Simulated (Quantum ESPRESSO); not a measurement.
**HfO2: monoclinic against polar orthorhombic under pressure**

Which form of HfO2 has the lower enthalpy, and does pressure change the order? Both are relaxed at the same set pressures.

Calculated with Quantum ESPRESSO 7.5, PBEsol, GBRV 1.5 ultrasoft potentials, cutoff 680 eV, Fermi–Dirac smearing 0.02 eV, k-mesh 6×6×6, no spin polarisation, no spin-orbit coupling.

The polar orthorhombic cell takes smearing 0.02 eV and a 6×6×6 mesh.

Near zero pressure the monoclinic cell (P2_1/c, 12 atoms) is a = 5.0855 Å, b = 5.1666 Å, c = 5.2529 Å, α = 90.00°, β = 99.62°, γ = 90.00°; the polar orthorhombic cell (Pca2_1, 12 atoms) is a = 5.2138 Å, b = 5.0069 Å, c = 5.0294 Å, α = 90.00°, β = 90.00°, γ = 90.00°.

```csv
P (GPa),"V, monoclinic (Å³)","V, polar orthorhombic (Å³)",ΔE (meV),ΔH = ΔE + PΔV (meV)
−4,34.723,33.425,61.2,93.6
5,33.059,32.143,56.8,28.2
10,32.100,31.512,41.0,4.3
15,31.226,30.916,19.1,−9.9
20,30.426,30.334,−4.6,−16.0
```

Values are for a formula unit, differences are polar orthorhombic less monoclinic, and 1 GPa Å³ = 6.2415 meV. **Question.** Give ΔH at 0 GPa, a row left out above, and the pressure at which the two forms cross, if they do.

Least squares with ΔH = h0 + h1 P + h2 P² gives h0 = 60.9 meV, h1 = −7.44 meV/GPa and h2 = 0.180 meV/GPa². Since dH/dP = V, the slope should equal ΔV: −1.197 Å³ × 6.2415 = −7.47 meV/GPa at 0 GPa. At 0 GPa the fit gives 60.9 meV. The run itself gives 62.1 meV, so the estimate misses by 1.2 meV, more than the largest misfit of the fitted rows (0.3 meV).

ΔH passes through zero at 11.2 GPa, above which the polar orthorhombic form is lower. This compares two forms alone, at zero temperature, without vibrations or barriers; other forms may lie lower.

Wall times in the study that this comes from, which may hold more runs than are used here (Quantum ESPRESSO's pw.x, PBEsol, HfO2, 12 atoms, k-mesh 6×6×6, cutoff 680.3 eV), on shared hosts:

| run | hardware | runs | wall time |
| --- | --- | --- | --- |
| cell relaxation | 8 MPI ranks of Arm Neoverse V1 | 1 | 3.6 min |
| cell relaxation and bands at fixed density | 8 MPI ranks of Arm Neoverse V1 | 6 | 4.1 to 30 min each |
| cell relaxation and bands at fixed density | 8 MPI ranks of Arm Neoverse N1 | 3 | 5.9 to 34 min each |
| cell relaxation | 8 MPI ranks of Arm Neoverse V2 | 1 | 2.5 min |
| cell relaxation and bands at fixed density | 8 MPI ranks of Arm Neoverse V2 | 3 | 13 to 17 min each |

[Logs are printed without paths, hosts, clocks, repeated set-up lines and the standing remarks that a program may print on its own settings, such as how far it seeks lower states.]
